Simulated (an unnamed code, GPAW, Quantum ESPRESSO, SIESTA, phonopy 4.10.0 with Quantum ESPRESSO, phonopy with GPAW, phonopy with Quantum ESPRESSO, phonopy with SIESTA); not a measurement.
**InSb (F-43m): modes at Γ in several programs**

Is this structure of InSb (F-43m) stable at the zone centre, and do the programs agree?

Method: DFT LDA, scalar-relativistic, plane waves, JTH PAW pseudopotentials (first level), in Quantum ESPRESSO 7.5.

### 1. Starting point

The structure is cubic, space group F-43m (No. 216). Conventional cell: a = 6.478 Å, b = 6.478 Å, c = 6.478 Å, α = 90.00°, β = 90.00°, γ = 90.00°. Nearest to In lie 4 Sb at 2.81 Å. Sb has 4 In at 2.81 Å nearest. Farther neighbours are not listed.

### 2. A probe with smearing

A cheap run with smearing and empty bands tells whether the crystal has a gap, which sets the smearing width and the k meshes later on.

This step: DFT LDA, scalar-relativistic, plane waves, PAW; PAW set soft_1 (unnamed code).

input.yaml reads:

```yaml
crystal:
  lattice:
    - [0.0, 3.2391, 3.2391]
    - [3.2391, 0.0, 3.2391]
    - [3.2391, 3.2391, 0.0]
  atoms:
    - { symbol: In, position: [0.0, 0.0, 0.0] }
    - { symbol: Sb, position: [0.25, 0.25, 0.25] }
kpoints:
  mp_grid: { grid: [6, 6, 6] }
hamiltonian:
  xc: lda
  pseudopotentials: { kind: paw, paw: { folder: soft_1 }, xc_functional: pbe }
scf:
  occupations: { method: gaussian, width: 0.1 }
output:
  forces: true
  stress: true
  eigenvalues: true
```

Started as:

```sh
$ dft run input.yaml --threads 4 --pin off --max-ram 9216MiB --backend cpu --events-out ev --progress --plain --runs-dir out
```

Numbers of over 12 decimals in the logs are rounded to 6 here.

The log of the run:

```text
Engine: dft, x86_64-unknown-linux-gnu
Pseudopotentials: kind: paw
Pseudopotential: In, paw, valence charge 13, recommended cutoff 420 eV (normal), soft_1/In.paw
Pseudopotential: Sb, paw, valence charge 15, recommended cutoff 420 eV (normal), soft_1/Sb.paw
Functional definition: SPW92
  exchange = slater_x
  correlation = pw_c
Crystal: 2 atoms, lattice volume = 67.968 Å³
Basis set: ecut = 420 eV, 1363 PW (Γ)
Bands: 18, of which v1, the nominal top of the filled ones, is band 14 counted from 1 (13 counted from 0)
Symmetry: 24 space group operations
Space group: F-43m (ITA 216), of the structure as read, at distance tolerance 4.1e-5 Å
k-points: 16 of 216 (time reversal used)
Non-local potential: In, projectors of the file, l = 0: 2, l = 1: 2, l = 2: 2, l = 3: 1
Non-local potential: Sb, projectors of the file, l = 0: 2, l = 1: 2, l = 2: 2, l = 3: 1
[...]
E_ewald      = -2355.252583
  E_core_change = 0.843345  (= ΣΔE_core)
  E_smearing   = -0.000714  (= −TS)
  E_closure    = -0.000000  (closes the sum)
  Σ components = -11793.248531   (vs F -11793.248531, Δ=0.00e0)
--- Forces (eV/Å), atoms counted from 1 ---
  atom   1  In     0.00000000     0.00000000     0.00000000
  atom   2  Sb    -0.00000000     0.00000000    -0.00000000
  max |Σ_I F_I| component: 6.94e-18 eV/Å
--- Stress (GPa, compression-positive) ---
       -0.523540       0.000000      -0.000000
       -0.000000      -0.523540       0.000000
       -0.000000       0.000000      -0.523540
  P = ⅓ Tr σ = -0.5235 GPa (-5.235 kbar)
--- Band table (eV; the first three rows and the last of 16) ---
  k-point 0: bands = [... 10 lower, -3.6011, 6.7751, 7.1998, 7.1998, 7.1998, 10.1277, 10.1277, 10.1277]
  k-point 1: bands = [... 10 lower, -3.3521, 4.6464, 6.8622, 6.8622, 8.0512, 10.5834, 10.5834, 10.8325]
  k-point 2: bands = [... 10 lower, -2.7087, 2.5129, 6.3797, 6.3797, 7.7603, 10.9914, 10.9914, 12.8769]
  k-point 15: bands = [... 10 lower, -1.6070, 1.2948, 4.4554, 4.5520, 9.8119, 9.8572, 12.8225, 13.0661]
[key lines of the parts left out:]
SCF converged after 7 iterations
Free energy (F): -11793.248531 eV
Fermi energy:    7.230242 eV
```

It took 3.6 s on 4 threads of Intel Xeon at 2.50GHz (Skylake/Cascade Lake), shared host; peak memory 0.35 GiB; 4.5 s of CPU time.

Numbers from this step:

- pressure: -0.5235 GPa
- volume per atom: 33.98 Å³
- gap on the k-mesh: 0 eV

No gap opens on this mesh, so smearing is kept; the start stands at -0.52 GPa.

### 3. The level's own cell, Quantum ESPRESSO LDA

A level has its own equilibrium cell, which is sought here; levels that aren't relaxed below take the first one's cell. Plane waves with JTH PAW potentials: the basis doesn't move with the atoms and converges with the cutoff.

This step: DFT LDA, scalar-relativistic, plane waves, JTH PAW pseudopotentials (Quantum ESPRESSO 7.5).

relax.py reads:

```python
import os
import numpy as np
from ase.io import read, write
from ase.calculators.espresso import Espresso, EspressoProfile
from ase.constraints import FixSymmetry
from ase.optimize import BFGS
from ase.filters import FrechetCellFilter

def calculator(label):
    return Espresso(profile=EspressoProfile(command='mpirun -n 4 pw.x -nk 4', pseudo_dir=os.path.abspath('pseudo')), directory=label,
                    pseudopotentials={'In': 'In.upf', 'Sb': 'Sb.upf'}, kpts=(12, 12, 12),
                    input_data=dict(ecutwfc=54.0, ecutrho=270.0, occupations='smearing', smearing='fd', degauss=0.00735, conv_thr=1e-10,
                                    mixing_beta=0.7, electron_maxstep=200, tprnfor=True, tstress=True))

atoms = read('POSCAR')
atoms.set_constraint(FixSymmetry(atoms, symprec=1e-3))
atoms.calc = calculator('relax')
opt = BFGS(FrechetCellFilter(atoms), trajectory='relax.traj')
if not opt.run(fmax=0.002, steps=80):
    raise RuntimeError('relaxation not converged')
print('cell', atoms.cell.cellpar().round(4), 'volume per atom', round(atoms.get_volume() / len(atoms), 4))
```

POSCAR reads:

```
In Sb
 1.0000000000000000
     0.0000000000000000    3.2391000000000001    3.2391000000000001
     3.2391000000000001    0.0000000000000000    3.2391000000000001
     3.2391000000000001    3.2391000000000001    0.0000000000000000
 In  Sb 
   1   1
Direct
  0.0000000000000000  0.0000000000000000 -0.0000000000000000
  0.2500000000000000  0.2500000000000000  0.2500000000000000
```

Started as:

```sh
$ python relax.py
```

The log of the run:

```text
[clock times left out]
Step          Energy          fmax
BFGS:    0   -11771.760058        0.215516
BFGS:    1   -11771.761068        0.172159
BFGS:    2   -11771.760998        0.005824
BFGS:    3   -11771.761090        0.000031
cell [ 4.5468  4.5468  4.5468 60.     60.     60.    ] volume per atom 33.2326
```

Step by step:

```tsv
step	energy less that of the first step (eV)	volume (Å³)
1	0.0000	67.97
2	-0.0010	67.65
3	-0.0009	66.43
4	-0.0010	66.47
```

```tsv
conventional cell, symmetrised	before	after	change
a (Å)	6.478	6.430	-0.7 %
b (Å)	6.478	6.430	-0.7 %
c (Å)	6.478	6.430	-0.7 %
volume (Å³/atom)	33.98	33.23	-2.2 %
```

The relaxed structure:

```xyz
2
Lattice="0.0000 3.2151 3.2151 3.2151 0.0000 3.2151 3.2151 3.2151 0.0000" Properties=species:S:1:pos:R:3 pbc="T T T"
In    0.0000    0.0000    0.0000
Sb    1.6075    1.6075    1.6075
```

Worked out from the results:

- volume per atom: 33.23 Å³

The cutoff is raised for this step, since the stress converges more slowly than the forces and a low one would shrink the cell.

### 4. Forces on displaced atoms, Quantum ESPRESSO LDA (own cell)

At the zone centre all cells move alike, so single atoms of the unit cell are moved, by 0.02 Å along the few directions that symmetry leaves unlike.

forces.py reads:

```python
import os
import numpy as np
from ase.io import read, write
from ase.calculators.espresso import Espresso, EspressoProfile
from glob import glob

def calculator(label):
    return Espresso(profile=EspressoProfile(command='mpirun -n 4 pw.x -nk 4', pseudo_dir=os.path.abspath('pseudo')), directory=label,
                    pseudopotentials={'In': 'In.upf', 'Sb': 'Sb.upf'}, kpts=(12, 12, 12),
                    input_data=dict(ecutwfc=40.0, ecutrho=200.0, occupations='smearing', smearing='fd', degauss=0.00735, conv_thr=1e-10,
                                    mixing_beta=0.7, electron_maxstep=200, tprnfor=True, tstress=False))

forces = []
for name in sorted(glob('POSCAR-*')):
    atoms = read(name, format='vasp')
    atoms.calc = calculator(name.replace('POSCAR', 'disp'))
    forces.append(atoms.get_forces())
    print(name, 'energy', round(atoms.get_potential_energy(), 6), 'eV  largest force', round(float(abs(forces[-1]).max()), 5), 'eV/A', flush=True)
np.save('forces.npy', np.array(forces))
```

POSCAR reads:

```
In Sb
 1.0000000000000000
     0.0000000000000000    3.2150523000000044    3.2150523000000031
     3.2150522999999991    0.0000000000000000    3.2150523000000009
     3.2150522999999991    3.2150523000000018    0.0000000000000000
 In  Sb 
   1   1
Direct
  0.0000000000000000  0.0000000000000000  0.0000000000000000
  0.2500000000000000  0.2500000000000000  0.2500000000000000
```

displace.py reads:

```python
import phonopy
from phonopy.interface.calculator import read_crystal_structure, write_supercells_with_displacements

cell, info = read_crystal_structure('POSCAR', interface_mode='vasp')
ph = phonopy.Phonopy(cell, supercell_matrix=[1, 1, 1], primitive_matrix='P')
ph.generate_displacements(distance=0.02)
write_supercells_with_displacements('vasp', ph.supercell, ph.supercells_with_displacements)
ph.save('phonopy_disp.yaml')
print(len(ph.supercells_with_displacements), 'displaced supercells of', len(ph.supercell), 'atoms')
```

Started as:

```sh
$ python displace.py
$ python forces.py
```

The log of the run:

```text
POSCAR-001 energy -11771.728215 eV  largest force 0.09961 eV/A
POSCAR-002 energy -11771.728215 eV  largest force 0.0995 eV/A
```

The largest force component is 0.100 eV/Å. The forces are taken at 40 Ry, well under the cutoff of the relaxation, so they carry a larger basis error.

### 5. Force constants by phonopy, Quantum ESPRESSO LDA (own cell)

Forces over shifts give the constants, symmetry fills in the rest, and the drift of the forces is removed so that the acoustic modes vanish at Γ.

phonons.py reads:

```python
import numpy as np
import phonopy

ph = phonopy.load('phonopy_disp.yaml', produce_fc=False, is_nac=False)
f = np.load('forces.npy')
ph.forces = f - f.mean(axis=1, keepdims=True)
ph.produce_force_constants()
ph.symmetrize_force_constants()
ph.run_qpoints([[0, 0, 0]])
print('THz', np.round(ph.qpoints.frequencies[0], 3))
ph.set_irreps([0, 0, 0], degeneracy_tolerance=0.05)
ph.show_irreps()
```

Started as:

```sh
$ python phonons.py
```

The log of the run:

```text
THz [-0.    -0.     0.     5.396  5.396  5.396]

-------------------------------
  Irreducible representations
-------------------------------
q-point: [0. 0. 0.]
Point group: -43m
Point group at q-point: -43m

Original rotation matrices:

     1         2         3         4         5         6
 --------  --------  --------  --------  --------  --------
  1  0  0   0  1  0   0  0  1  -1 -1 -1  -1 -1 -1   1  0  0
  0  1  0   0  0  1  -1 -1 -1   1  0  0   0  0  1  -1 -1 -1
  0  0  1  -1 -1 -1   1  0  0   0  1  0   0  1  0   0  0  1

     7         8         9        10        11        12
 --------  --------  --------  --------  --------  --------
  0  1  0   0  0  1  -1 -1 -1   1  0  0   0  1  0   0  0  1
  1  0  0   0  1  0   1  0  0   0  1  0   0  0  1  -1 -1 -1
 -1 -1 -1   1  0  0   0  0  1  -1 -1 -1   1  0  0   0  1  0

    13        14        15        16        17        18
 --------  --------  --------  --------  --------  --------
  1  0  0   0  1  0   0  0  1  -1 -1 -1   0  1  0   0  0  1
 -1 -1 -1   1  0  0   0  1  0   0  0  1  -1 -1 -1   1  0  0
  0  1  0   0  0  1  -1 -1 -1   1  0  0   0  0  1  -1 -1 -1

    19        20        21        22        23        24
 --------  --------  --------  --------  --------  --------
 -1 -1 -1   1  0  0   0  0  1  -1 -1 -1   1  0  0   0  1  0
  0  1  0   0  0  1   1  0  0   0  1  0   0  0  1  -1 -1 -1
  1  0  0   0  1  0   0  1  0   0  0  1  -1 -1 -1   1  0  0

Transformation matrix:

 0.000  0.500  0.500
-0.500 -0.500  0.000
 0.500  0.000  0.500

Rotation matrices after transformation matrix:

     E        S4        C2        S4        C2        sgd
 --------  --------  --------  --------  --------  --------
  1  0  0   0  1  0  -1  0  0   0 -1  0   1  0  0   0  1  0
  0  1  0  -1  0  0   0 -1  0   1  0  0   0 -1  0   1  0  0
  0  0  1   0  0 -1   0  0  1   0  0 -1   0  0 -1   0  0  1

    C2        sgd       C3        sgd       C3        S4
 --------  --------  --------  --------  --------  --------
 -1  0  0   0 -1  0   0  0  1   0  0 -1   0  0  1   0  0 -1
  0  1  0  -1  0  0   1  0  0   0  1  0  -1  0  0   0 -1  0
  0  0 -1   0  0  1   0  1  0  -1  0  0   0 -1  0   1  0  0

    C3        sgd       C3        S4        C3        S4
 --------  --------  --------  --------  --------  --------
  0  0 -1   0  0  1   0  0 -1   0  0  1   0  1  0  -1  0  0
  1  0  0   0  1  0  -1  0  0   0 -1  0   0  0  1   0  0 -1
  0 -1  0   1  0  0   0  1  0  -1  0  0   1  0  0   0  1  0

    C3        sgd       C3        sgd       C3        S4
 --------  --------  --------  --------  --------  --------
  0 -1  0   1  0  0   0 -1  0   1  0  0   0  1  0  -1  0  0
  0  0  1   0  0 -1   0  0 -1   0  0  1   0  0 -1   0  0  1
 -1  0  0   0 -1  0   1  0  0   0  1  0  -1  0  0   0 -1  0

Character table:

  1 (  -0.000): T2
    ( 3,   0.0) ( 1, 180.0) ( 1, 180.0) ( 1, 180.0) ( 1, 180.0) ( 1,   0.0)
    ( 1, 180.0) ( 1,   0.0) ( 0,   0.0) ( 1,   0.0) ( 0,   0.0) ( 1, 180.0)
    ( 0,   0.0) ( 1,   0.0) ( 0,   0.0) ( 1, 180.0) ( 0,   0.0) ( 1, 180.0)
    ( 0,   0.0) ( 1,   0.0) ( 0,   0.0) ( 1,   0.0) ( 0,   0.0) ( 1, 180.0)

  4 (   5.396): T2
    ( 3,   0.0) ( 1, 180.0) ( 1, 180.0) ( 1, 180.0) ( 1, 180.0) ( 1,   0.0)
    ( 1, 180.0) ( 1,   0.0) ( 0,   0.0) ( 1,   0.0) ( 0,   0.0) ( 1, 180.0)
    ( 0,   0.0) ( 1,   0.0) ( 0,   0.0) ( 1, 180.0) ( 0,   0.0) ( 1, 180.0)
    ( 0,   0.0) ( 1,   0.0) ( 0,   0.0) ( 1,   0.0) ( 0,   0.0) ( 1, 180.0)
```

Numbers from this step:

```yaml
highest_optical_zone_centre_mode_no_lo_to_term: 180.0 cm⁻¹
lowest_optical_zone_centre_mode: 180.0 cm⁻¹
```

No LO-TO term; unit eigenvectors of the mass-weighted matrix. The modes at Γ (shares of kinetic energy by element, %):

```tsv
mode	frequency (cm⁻¹)	symmetry	In %	Sb %
1	0.0	T2	49	51
2	0.0	T2	49	51
3	0.0	T2	49	51
4	180.0	T2	51	49
5	180.0	T2	51	49
6	180.0	T2	51	49
```

Displacements in mode 6 (180.0 cm⁻¹), the largest set to 1:
```
In1  0.00  1.00  0.60
Sb2  0.00 -0.94 -0.57
```

The lowest optical mode at Γ lies at 180 cm⁻¹.

### 6. Relaxing the cell, GPAW LDA

A level has its own equilibrium cell, which is sought here; levels that aren't relaxed below take the first one's cell. Plane waves don't move with the atoms and converge with the cutoff; the PAW setups add fixed atomic parts.

This step: DFT LDA, scalar-relativistic, plane waves, GPAW PAW setups (GPAW 26.7.0).

relax.py reads:

```python
import os
import numpy as np
from ase.io import read, write
from gpaw import GPAW, PW, FermiDirac
from ase.constraints import FixSymmetry
from ase.optimize import BFGS
from ase.filters import FrechetCellFilter

def calculator(label):
    return GPAW(mode=PW(650), xc='LDA', kpts={'size': (12, 12, 12), 'gamma': True}, occupations=FermiDirac(0.1),
                convergence={'forces': 1e-4, 'density': 1e-7}, maxiter=200, txt=label + '.txt')

atoms = read('POSCAR')
atoms.set_constraint(FixSymmetry(atoms, symprec=1e-3))
atoms.calc = calculator('relax')
opt = BFGS(FrechetCellFilter(atoms), trajectory='relax.traj')
if not opt.run(fmax=0.002, steps=80):
    raise RuntimeError('relaxation not converged')
print('cell', atoms.cell.cellpar().round(4), 'volume per atom', round(atoms.get_volume() / len(atoms), 4))
```

POSCAR is that of step 4.

Started as:

```sh
$ mpirun -n 4 gpaw python relax.py
```

The log of the run:

```text
[clock times left out]
Step          Energy          fmax
BFGS:    0       -8.771454        0.012645
BFGS:    1       -8.771461        0.010006
BFGS:    2       -8.771473        0.000041
cell [ 4.5487  4.5487  4.5487 60.     60.     60.    ] volume per atom 33.2758
cell [ 4.5487  4.5487  4.5487 60.     60.     60.    ] volume per atom 33.2758
cell [ 4.5487  4.5487  4.5487 60.     60.     60.    ] volume per atom 33.2758
cell [ 4.5487  4.5487  4.5487 60.     60.     60.    ] volume per atom 33.2758
```

Little changed from the start: no atom moved by 0.005 Å and no cell edge by 0.1 %.

Worked out from the results:

| Property | Result |
| --- | --- |
| volume per atom | 33.28 Å³ |

Its volume is 0.1 % above that of the first level. The cutoff is raised for this step, since the stress converges more slowly than the forces and a low one would shrink the cell.

### 7. Displaced cells, GPAW LDA (own cell)

forces.py reads:

```python
import os
import numpy as np
from ase.io import read, write
from gpaw import GPAW, PW, FermiDirac
from glob import glob
from ase.parallel import parprint, world

def calculator(label):
    return GPAW(mode=PW(600), xc='LDA', kpts={'size': (12, 12, 12), 'gamma': True}, occupations=FermiDirac(0.1),
                convergence={'forces': 1e-4, 'density': 1e-7}, maxiter=200, txt=label + '.txt')

forces = []
for name in sorted(glob('POSCAR-*')):
    atoms = read(name, format='vasp')
    atoms.calc = calculator(name.replace('POSCAR', 'disp'))
    forces.append(atoms.get_forces())
    parprint(name, 'energy', round(atoms.get_potential_energy(), 6), 'eV  largest force', round(float(abs(forces[-1]).max()), 5), 'eV/A', flush=True)
if world.rank == 0:
    np.save('forces.npy', np.array(forces))
```

POSCAR reads:

```
In Sb
 1.0000000000000000
     0.0000000000000000    3.2164437000000006    3.2164436999999997
     3.2164436999999992    0.0000000000000000    3.2164436999999997
     3.2164436999999992    3.2164437000000001    0.0000000000000000
 In  Sb 
   1   1
Direct
  0.0000000000000000  0.0000000000000000  0.0000000000000000
  0.2499999999999999  0.2500000000000001  0.2500000000000000
```

displace.py is that of step 4.

Started as:

```sh
$ python displace.py
$ mpirun -n 4 gpaw python forces.py
```

The log of the run:

```text
POSCAR-001 energy -8.768517 eV  largest force 0.09824 eV/A
POSCAR-002 energy -8.768517 eV  largest force 0.09824 eV/A
```

Numbers from this step:

```
net force left over, by displaced cell : 0, 0 eV/Å
```

The largest force component is 0.098 eV/Å.

(Continued in part 2 of 2.)

[Host names and launcher messages were left out of these logs when they were recorded.]

[Logs are printed without paths, hosts, clocks, repeated set-up lines and the standing remarks that a program may print on its own settings, such as how far it seeks lower states.]

[Hosts, paths, dates, database ids (printed as entryN), source tags and the programs' standing remarks are cut or masked in the printed files.]
